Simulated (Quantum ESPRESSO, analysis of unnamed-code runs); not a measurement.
# A hop of H in Li3As (P6_3/mmc), charge 0 (Quantum ESPRESSO), part 3 of 3

Aim: the barrier of one jump in Li3As (P6_3/mmc) at charge 0: H_i hop between interstitial places. The model is a cell of 32 host atoms with 1 H put in; H is the atom that moves.

Quantum ESPRESSO 7.5; Quantum ESPRESSO plane-wave DFT, PBEsol, GBRV 1.5 PBEsol potentials; nudged elastic band between two relaxed defect structures.

So far: Starting point; Relaxation of the start point, charge 0; Relaxation of the end point, charge 0.

## 4. Nudged elastic band, charge 0

3 movable images are laid between the ends by interpolation. Each image feels the true force across the path and a spring force along it. The highest image is set to climb to the top of the path.

This step: Quantum ESPRESSO plane-wave DFT, PBEsol, GBRV 1.5 PBEsol potentials; nudged elastic band between two relaxed defect structures.

neb.in reads:

```
BEGIN
BEGIN_PATH_INPUT
&PATH
  restart_mode = 'from_scratch'
  string_method = 'neb'
  nstep_path = 45
  ds = 1.5
  opt_scheme = 'broyden'
  num_of_images = 5
  k_max = 0.3
  k_min = 0.2
  CI_scheme = 'auto'
  path_thr = 0.05
/
END_PATH_INPUT
BEGIN_ENGINE_INPUT
&CONTROL
  prefix = 'pwscf'
  outdir = './tmp'
  pseudo_dir = './pseudo'
  disk_io = 'low'
/
&SYSTEM
  ibrav = 0
  nat = 33
  ntyp = 3
  ecutwfc = 40
  ecutrho = 324
  nbnd = 61
  occupations = 'fixed'
  nspin = 2
  starting_magnetization(1) = 0.1667
  starting_magnetization(2) = 0.1
  starting_magnetization(3) = 0.5
  tot_magnetization = 1
  nosym = .true.
/
&ELECTRONS
  conv_thr = 3d-08
  electron_maxstep = 100
  mixing_beta = 0.3
/
ATOMIC_SPECIES
Li     6.9400 li_pbesol_v1.4.uspp.F.UPF
As    74.9216 as_pbesol_v1.uspp.F.UPF
H      1.0080 h_pbesol_v1.4.uspp.F.UPF
CELL_PARAMETERS angstrom
  -6.4991029169    3.7522588384    7.7365453565
   6.4991029169   -3.7522588384    7.7365453565
   2.1663677056    3.7522588387   -7.7365453565
BEGIN_POSITIONS
FIRST_IMAGE
ATOMIC_POSITIONS crystal
Li     0.1291244579    0.1215576768   -0.0003101458
Li     0.1269074450    0.6173022122    0.4991058289
Li     0.6316745693    0.1222056455    0.5042885899
Li     0.6151231736    0.6096271493   -0.0016928307
Li     0.3837548751    0.3888329357   -0.0008196557
Li     0.3738245266    0.8830139670    0.4993264925
Li     0.8730968151    0.3821682858    0.5038658512
Li     0.8713869751    0.8785078526   -0.0003834950
Li     0.1275996566    0.4573831823    0.0003124541
Li     0.1285058149    0.9627963714    0.5057674235
Li     0.6220790377    0.4597468474    0.4930565617
Li     0.6185525972    0.9573451374   -0.0103386112
Li     0.2194463266    0.3768505073    0.5154563619
Li     0.2116003435    0.8766186923    0.0050907807
Li     0.7068896775    0.3766553076    0.0025029541
Li     0.7114894310    0.8760723116    0.5048428534
Li     0.3725837663    0.0339788987   -0.0085923349
Li     0.3781986342    0.5430853112    0.5052635865
Li     0.8714921149    0.0335504331    0.4925207589
Li     0.8731691343    0.5438858155    0.0004108916
Li     0.2973772465    0.1400149034    0.5163147754
Li     0.2972817910    0.6257468417    0.0023220205
Li     0.7947355516    0.1289664702    0.0053487882
Li     0.7942094881    0.6286738252    0.5044272097
As     0.4609144195    0.2906722726    0.4943407279
As     0.4605178322    0.7965343211    0.0017772984
As     0.9592494504    0.2915927974    0.0008459582
As     0.9595250258    0.7910876130    0.5000949207
As     0.0345548702    0.2041232039    0.4943190997
As     0.0424671699    0.7096504261    0.0007177059
As     0.5422035474    0.2057932003    0.0014563151
As     0.5414892314    0.7095009802    0.5002472134
H      0.4182493503    0.4206561741    0.8393363856
INTERMEDIATE_IMAGE
ATOMIC_POSITIONS crystal
Li     0.1292601404    0.1218393574   -0.0002304084
Li     0.1269560138    0.6174539984    0.4982763908
[... 31 atom lines left out ...]
INTERMEDIATE_IMAGE
ATOMIC_POSITIONS crystal
Li     0.1293958229    0.1221210379   -0.0001506711
Li     0.1270045827    0.6176057846    0.4974469528
[... 31 atom lines left out ...]
INTERMEDIATE_IMAGE
ATOMIC_POSITIONS crystal
Li     0.1295315054    0.1224027185   -0.0000709337
Li     0.1270531515    0.6177575708    0.4966175148
[... 31 atom lines left out ...]
LAST_IMAGE
ATOMIC_POSITIONS crystal
Li     0.1296671879    0.1226843991    0.0000088037
Li     0.1271017203    0.6179093571    0.4957880768
[... 1 atom line left out ...]
Li     0.6165358620    0.6112001261    0.0007608314
Li     0.3857858069    0.3907691559    0.0011542057
[... 7 atom lines left out ...]
Li     0.2059445814    0.3708304598    0.4939070725
[... 1 atom line left out ...]
Li     0.7034549204    0.3737598817   -0.0035748294
Li     0.7034139614    0.8608957390    0.4838612016
[... 4 atom lines left out ...]
Li     0.2888342251    0.1239372783    0.4940744112
Li     0.2929922341    0.6232644054   -0.0043085847
[... 1 atom line left out ...]
Li     0.7820825767    0.6236185141    0.4849970897
[... 3 atom lines left out ...]
As     0.9662074464    0.7963782618    0.5054525634
[... 2 atom lines left out ...]
As     0.5400940326    0.2038878627   -0.0023383015
As     0.5400026950    0.7096099926    0.5053042275
H      0.5829421991    0.5808880979    1.1623267287
END_POSITIONS
K_POINTS crystal
1
0.25 0.25 0.25 1.0
END_ENGINE_INPUT
END
```

Started as:

```
> OMP_NUM_THREADS=1 mpirun -n 8 neb.x -ni 2 -inp neb.in > neb.out
```

What it wrote:

```text
[shortened: banners, details of potentials and solvers, and blank lines are left out]
[banner, memory and clock lines left out]
     path-images division:  nimage    =       2
     initial path length           =  2.7042 bohr
     initial inter-image distance  =  0.6761 bohr
     string_method                 =    neb
     restart_mode                  =    from_scratch
     opt_scheme                    =    broyden
     num_of_images                 =    5
     nstep_path                    =    45
     CI_scheme                     =    auto
     first_last_opt                =    F
     use_freezing                  =    F
     ds                            =    1.5000 a.u.
     k_max                         =    0.3000 a.u.
     k_min                         =    0.2000 a.u.
     path_thr                      =    0.0500 eV / A
     ------------------------------ iteration   1 ------------------------------
     Message from routine setup:
     the system is metallic, specify occupations
     Message from routine setup:
     the system is metallic, specify occupations
     Message from routine setup:
     the system is metallic, specify occupations
     activation energy (->) =   0.163067 eV
     activation energy (<-) =   0.163174 eV
     image        energy (eV)        error (eV/A)        frozen
         1      -9082.7507438            0.018146            T
         2      -9082.6651150            0.748926            F
         3      -9082.5876772            0.293106            F
         4      -9082.6658864            0.748935            F
         5      -9082.7508517            0.014896            T
     climbing image =  3
     path length          =  2.704 bohr
     inter-image distance =  0.676 bohr
     ------------------------------ iteration   2 ------------------------------
     Message from routine setup:
     the system is metallic, specify occupations
     Message from routine setup:
     the system is metallic, specify occupations
     activation energy (->) =   0.157813 eV
     activation energy (<-) =   0.157921 eV
     image        energy (eV)        error (eV/A)        frozen
         1      -9082.7507438            0.018146            T
         2      -9082.6608345            0.316697            F
         3      -9082.5929311            0.272696            F
         4      -9082.6617435            0.318731            F
         5      -9082.7508517            0.014896            T
     climbing image =  3
     path length          =  2.705 bohr
[...]
------------------------------ iteration   3 ------------------------------
     Message from routine setup:
     the system is metallic, specify occupations
     Message from routine setup:
     the system is metallic, specify occupations
     activation energy (->) =   0.148096 eV
     activation energy (<-) =   0.148204 eV
     image        energy (eV)        error (eV/A)        frozen
         1      -9082.7507438            0.018146            T
         2      -9082.6599957            0.168347            F
         3      -9082.6026481            0.231544            F
         4      -9082.6610907            0.169033            F
         5      -9082.7508517            0.014896            T
     climbing image =  3
     path length          =  2.708 bohr
[...]
------------------------------ iteration   4 ------------------------------
     Message from routine setup:
     the system is metallic, specify occupations
     Message from routine setup:
     the system is metallic, specify occupations
     activation energy (->) =   0.142460 eV
     activation energy (<-) =   0.142568 eV
     image        energy (eV)        error (eV/A)        frozen
         1      -9082.7507438            0.018146            T
         2      -9082.6638228            0.153980            F
         3      -9082.6082836            0.206109            F
         4      -9082.6650141            0.154639            F
         5      -9082.7508517            0.014896            T
     climbing image =  3
     path length          =  2.713 bohr
[...]
------------------------------ iteration   5 ------------------------------
     Message from routine setup:
     the system is metallic, specify occupations
     Message from routine setup:
     the system is metallic, specify occupations
     activation energy (->) =   0.117614 eV
     activation energy (<-) =   0.117722 eV
     image        energy (eV)        error (eV/A)        frozen
         1      -9082.7507438            0.018146            T
         2      -9082.6820100            0.176249            F
         3      -9082.6331301            0.070924            F
         4      -9082.6836978            0.190161            F
         5      -9082.7508517            0.014896            T
     climbing image =  3
     path length          =  2.937 bohr
[...]
------------------------------ iteration   6 ------------------------------
     Message from routine setup:
     the system is metallic, specify occupations
     Message from routine setup:
     the system is metallic, specify occupations
     activation energy (->) =   0.117798 eV
     activation energy (<-) =   0.117906 eV
     image        energy (eV)        error (eV/A)        frozen
         1      -9082.7507438            0.018146            T
         2      -9082.6817919            0.067674            F
         3      -9082.6329454            0.054044            F
         4      -9082.6834927            0.068345            F
         5      -9082.7508517            0.014896            T
     climbing image =  3
     path length          =  2.790 bohr
[...]
------------------------------ iteration   7 ------------------------------
     Message from routine setup:
     the system is metallic, specify occupations
     Message from routine setup:
     the system is metallic, specify occupations
     activation energy (->) =   0.115203 eV
     activation energy (<-) =   0.115311 eV
     image        energy (eV)        error (eV/A)        frozen
         1      -9082.7507438            0.018146            T
         2      -9082.6839413            0.049048            F
         3      -9082.6355406            0.044772            F
         4      -9082.6856983            0.048684            F
         5      -9082.7508517            0.014896            T
     climbing image =  3
     path length          =  2.818 bohr
     inter-image distance =  0.705 bohr
     neb: convergence achieved in   7 iterations
```

Hardware: 8 MPI ranks of Arm Neoverse V2, shared host.

The path, image by image:

| image | path (Å) | energy (eV) | H33: x, y, z (Å) |
| --- | --- | --- | --- |
| 0 | 0.000 | 0.0000 | 1.834, 3.140, -0.003 |
| 1 | 0.407 | 0.0668 | 2.015, 3.470, 0.003 |
| 2 | 0.744 | 0.1152 | 2.170, 3.754, 0.005 |
| 3 | 1.082 | 0.0650 | 2.326, 4.038, 0.006 |
| 4 | 1.491 | -0.0001 | 2.505, 4.369, 0.012 |

Read from the output:

| Property | Result |
| --- | --- |
| barrier forward | 0.1152 eV |
| barrier backward | 0.1153 eV |
| end less start | -1.08e-4 eV |
| hop length | 1.400 Å |

The band met its tolerance of 0.05 eV/Å after 7 iterations, with image 2 on top (the start counts as 0). H33, which moves farthest between the ends, has 4 Li at 1.88 to 1.94 Å nearest at the start and 2 Li at 1.86 Å at the top.

## 5. Outcome

| Quantity | Value |
| --- | --- |
| barrier forward | 0.12 eV |
| barrier backward | 0.12 eV |
| end less start | 0.00 eV |
| hop length | 1.40 Å |
| band iterations, as the log counts them | 7 |

What this shows: The top of the band lies 0.12 eV above the start and 0.12 eV above the end, which are alike in energy and neighbours. No record shows where the unpaired electron stands at the top, which bears on this barrier. For hydrogen, zero-point energy and tunnelling change the rate much, so no rate follows from this barrier alone. The order of the top as a saddle was not checked for all atoms, so a bent path could be lower. Keep in mind: one k-point off the zone centre stands for the whole zone; periodic copies of the defect are only 8.7 Å apart; PBEsol makes the gap too small and tends to spread out bound carriers.

[Logs are printed without paths, hosts, clocks, repeated set-up lines and the standing remarks that a program may print on its own settings, such as how far it seeks lower states.]

[Hosts, paths, dates, database ids (printed as entryN), source tags and the programs' standing remarks are cut or masked in the printed files.]
